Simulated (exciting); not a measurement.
Consider PNF2, space group Cmc2_1.

```xyz
8
Lattice="4.3450 -2.6900 0.0000 4.3450 2.6900 0.0000 0.0000 0.0000 4.8600" Properties=species:S:1:pos:R:3 pbc="T T T"
P     4.3450   -1.9960    2.4300
P     4.3450    1.9960    0.0000
F     5.4312   -1.0814    2.0995
F     3.2587    1.0814    4.5295
F     3.2587   -1.0814    2.0995
F     5.4312    1.0814    4.5295
N     4.3450    2.2327    1.4434
N     4.3450   -2.2327    3.8734
```

Absorber: atom 7, with 1 P at 1.46 Å and 1 P at 1.52 Å (bent, 140°, site symmetry m). Method: exciting, all-electron LAPW+lo, LDA, exchange and screened direct term (singlet BSE), 3×3×3 shifted k points, 39 conduction bands, |G+q| up to 3 bohr⁻¹, full RPA screening with nempty = 71, Lorentzian half width 0.45 eV.

Q: What does the N K spectrum look like, and is there a bound core exciton?

Bound core exciton? Yes on this mesh: the first bright state (over 5 % of the brightest) lies at -2.19 eV from the Kohn–Sham onset and at -2.48 eV from the lowest bare transition of its own mesh; weaker or dark states reach down to -2.59 eV. Maxima (height): -1.5 eV (1.00) and 6.8 eV (0.24).

Energy from the Kohn–Sham onset, core level to the lowest empty state found on the meshes used; Im ε in relative units:

```tsv
E (eV)	Im ε
-6.0	0.02
-5.5	0.03
-5.0	0.03
-4.5	0.04
-4.0	0.06
-3.5	0.08
-3.0	0.14
-2.5	0.27
-2.0	0.63
-1.5	1.00
-1.0	0.88
-0.5	0.80
0.0	0.69
0.5	0.58
1.0	0.57
1.5	0.57
2.0	0.53
2.5	0.52
3.0	0.52
3.5	0.49
4.0	0.41
4.5	0.33
5.0	0.28
5.5	0.24
6.0	0.23
6.5	0.23
7.0	0.24
7.5	0.21
8.0	0.21
8.5	0.21
9.0	0.19
9.5	0.19
10.0	0.19
10.5	0.16
11.0	0.14
11.5	0.12
12.0	0.12
12.5	0.12
13.0	0.12
13.5	0.13
14.0	0.14
14.5	0.14
15.0	0.12
15.5	0.11
16.0	0.11
16.5	0.10
17.0	0.10
17.5	0.09
```

With 27 k points the binding energies are rough, and fine structure above the first lines is partly noise of the mesh. Exchange and the short-range direct term aren't converged in the kernel cutoff. The zero comes from the unshifted 3×3×3 ground-state mesh; it is exact only where the band minimum lies on that mesh. The Kohn–Sham onset, 376 eV, is no photon energy: the scale needs a rigid shift. No quasiparticle correction widens the gap or stretches the bands. Vibrations and energy-dependent lifetimes are left out. The structure is a published determination, not relaxed.

Wall times in the study that this comes from, which may hold more runs than are used here (exciting, LDA, LAPW, PNF2, 8 atoms, k-mesh 3×3×3), all on 4 MPI ranks of Intel Xeon at 2.70GHz, shared host:

| run | empty bands | runs | wall time |
| --- | --- | --- | --- |
| SCF | – | 2 | 14 to 15 min each |
| core-level BSE | 39 | 1 | 34 min |

Each time is that of one step. Some steps read the files of earlier runs, which need not all be listed here.

[Banner, clock and machine lines of the logs are left out without a mark of their own.]

[Logs are printed without paths, hosts, clocks, repeated set-up lines and the standing remarks that a program may print on its own settings, such as how far it seeks lower states.]

[Hosts, paths, dates, database ids (printed as entryN), source tags and the programs' standing remarks are cut or masked in the printed files.]
